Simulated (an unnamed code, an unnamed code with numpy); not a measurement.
## CdS (Hawleyite): gap against imposed strain, fitted and tested on a withheld row

System: CdS (Hawleyite), 1 Cd and 1 S in the cell. From the study “CdS (Hawleyite) under biaxial strain, [001] free”.

Method: DFT r2SCAN, scalar-relativistic, plane waves, PAW; PAW set soft_1 (unnamed code). Settings shared by all rows: cutoff 500 eV, 6×6×6 k-mesh. Under compression the gap changes by -15 meV for each per cent of compression (line through 5 points, worst residual 0 meV). Under tension the gap changes by -57 meV for each per cent of tension (line through 5 points, worst residual 1 meV). The strain splits the valence top: the next level lies 79 meV below it at -1 % and 72 meV below it at +1 %. Without spin–orbit coupling, spacings that are not well above its splitting, and the hole masses, are not those of the real crystal. Semilocal functionals usually give gaps that are too small, and light masses that are too light along with them. Spin–orbit coupling is left out, which can shift and split bands of the heavier elements.

In-plane strain imposed, axis [001] free.

The table, with one value held back:

| imposed strain | gap (eV) |
| --- | --- |
| -0.02 | 1.5064 |
| -0.015 | 1.5146 |
| -0.01 | 1.5221 |
| -0.005 | 1.5298 |
| 0 | 1.5368 |
| 0.005 | 1.5064 |
| 0.01 | 1.4771 |
| 0.015 | 1.4491 |
| 0.02 | ? |

What gap should the row at imposed strain = 0.02 hold? Fit a suitable law to the other rows.

**Law.** Strain of this kind splits degenerate edges, and another branch bounds the gap on each side of zero, so two straight lines meet in a kink at x = 0, where x is the imposed strain. In symbols, E_g = c0 + c1 min(x, 0) + c2 max(x, 0), with gap in eV.

**Fit.** Least squares on 8 rows gives c0 = 1.53667, c1 = 1.48855 and c2 = -5.88727.

| imposed strain | computed | fit | computed − fit |
| --- | --- | --- | --- |
| -0.02 | 1.5064 | 1.50690 | -0.00050 |
| -0.015 | 1.5146 | 1.51434 | 0.00026 |
| -0.01 | 1.5221 | 1.52178 | 0.00032 |
| -0.005 | 1.5298 | 1.52923 | 0.00057 |
| 0 | 1.5368 | 1.53667 | 0.00013 |
| 0.005 | 1.5064 | 1.50723 | -0.00083 |
| 0.01 | 1.4771 | 1.47780 | -0.00070 |
| 0.015 | 1.4491 | 1.44836 | 0.00074 |

The gap moves by -14.9 meV for each per cent of compression and by -58.9 meV for each per cent of tension.

**Prediction.** At imposed strain = 0.02 the law predicts 1.41892 eV. The computed value is 1.4221 eV, 0.00318 above the prediction (0.2 % of it). The row lies beyond the fitted rows, so this is an extrapolation. The miss is 5.7 times the rms residual of the fit, 0.00056.

So the prediction fails: the law follows the fitted rows but not this one.

Measured cost of this study's runs, whether or not they are used above (unnamed code, r2SCAN, CdS, 2 atoms, k-mesh 6×6×6, cutoff 500 eV), all on 4 threads of Arm Neoverse V1, shared host:

| run | dense mesh | runs | wall time |
| --- | --- | --- | --- |
| SCF | – | 16 | 1.4 to 2.3 s each |
| cell relaxation | – | 2 | 3.8 to 4 s each |
| SCF, dense-mesh levels and bands, from a saved state | 12×12×12 | 9 | 4.4 to 8.5 s each |
| SCF and states at listed k-points, from a saved state | – | 9 | 4.6 to 5.4 s each |

Each time is that of one step. Some steps read the files of earlier runs, which need not all be listed here.

[Hosts, paths, dates, database ids (printed as entryN), source tags and the programs' standing remarks are cut or masked in the printed files.]
